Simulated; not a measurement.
# BaTiO3 (Barioperovskite, Amm2): energy less the reference against strain, fitted and tested on a withheld row

System: BaTiO3 (Barioperovskite, Amm2), 3 O, 1 Ti and 1 Ba in the cell. From the study “BaTiO3 (Barioperovskite, Amm2): modes against biaxial strain in the (001) plane, that of a and b”.

Method: DFT LDA, scalar-relativistic, plane waves, PAW; PAW set soft_1. Settings shared by all rows: cutoff 420 eV. Spin-orbit coupling is left out, which can matter for the heavy elements here. The PAW files were made for PBE; the program adapts parts of them to the functional of the run, but their partial waves stay those of PBE, an approximation that was not tested in this session. Only the zone centre was solved, so an instability at another wavevector cannot show here.

Stress is positive in compression; energies are extrapolated to zero smearing, and E0 is that at rest; the axis is the normal of the plane; imaginary frequencies occur in the series; the edges not held and the atoms are relaxed in each cell.

Results; the value marked ? is withheld:

```
strain (%)  energy less the reference (meV/atom)
        -4                                 52.63
        -3                                 28.65
        -2                                 12.30
        -1                                  2.97
         0                                  0.00
         1                                  2.77
         2                                     ?
         3                                 23.05
         4                                 39.43
```

Q: Fit the rows given and predict the energy less the reference at strain = 2 %.

**Law.** Counted from rest, the energy starts with the square of the strain, and a cubic term holds the first anharmonic part. In symbols, E = c2 x² + c3 x³, x in %, with energy less the reference in meV/atom.

**Fit.** Least squares on 7 rows gives c2 = 2.8756 and c3 = -0.10319.

```
strain (%)  computed     fit  computed − fit
        -4     52.63  52.614           0.016
        -3     28.65  28.667          -0.017
        -2     12.30  12.328          -0.028
        -1      2.97   2.979          -0.009
         1      2.77   2.772          -0.002
         3     23.05  23.094          -0.044
         4     39.43  39.405           0.025
```

The cubic term is negative, so stretching costs less than compression of the same size.

**Prediction.** At strain = 2 % the law predicts 10.677 meV/atom. The computed value is 10.64 meV/atom, 0.037 below the prediction. The row lies between fitted rows, so this is an interpolation. The miss is 1.6 times the rms residual of the fit, 0.024.

Measured cost of this study's runs, whether or not they are used above (LDA, BaTiO3, 5 atoms, cutoff 420 eV), all on 8 threads of Arm Neoverse N1, shared host:

| run | k-mesh | runs | wall time |
| --- | --- | --- | --- |
| cell relaxation | 6×6×6 | 1 | 19 s |
| cell relaxation | 8×8×8 | 10 | 27 to 49 s each |
| DFPT phonons | 8×8×8 | 9 | 3.4 to 3.7 min each |

[Logs are printed without paths, hosts, clocks, repeated set-up lines and the standing remarks that a program may print on its own settings, such as how far it seeks lower states.]

[Hosts, paths, dates, database ids (printed as entryN), source tags and the programs' standing remarks are cut or masked in the printed files.]
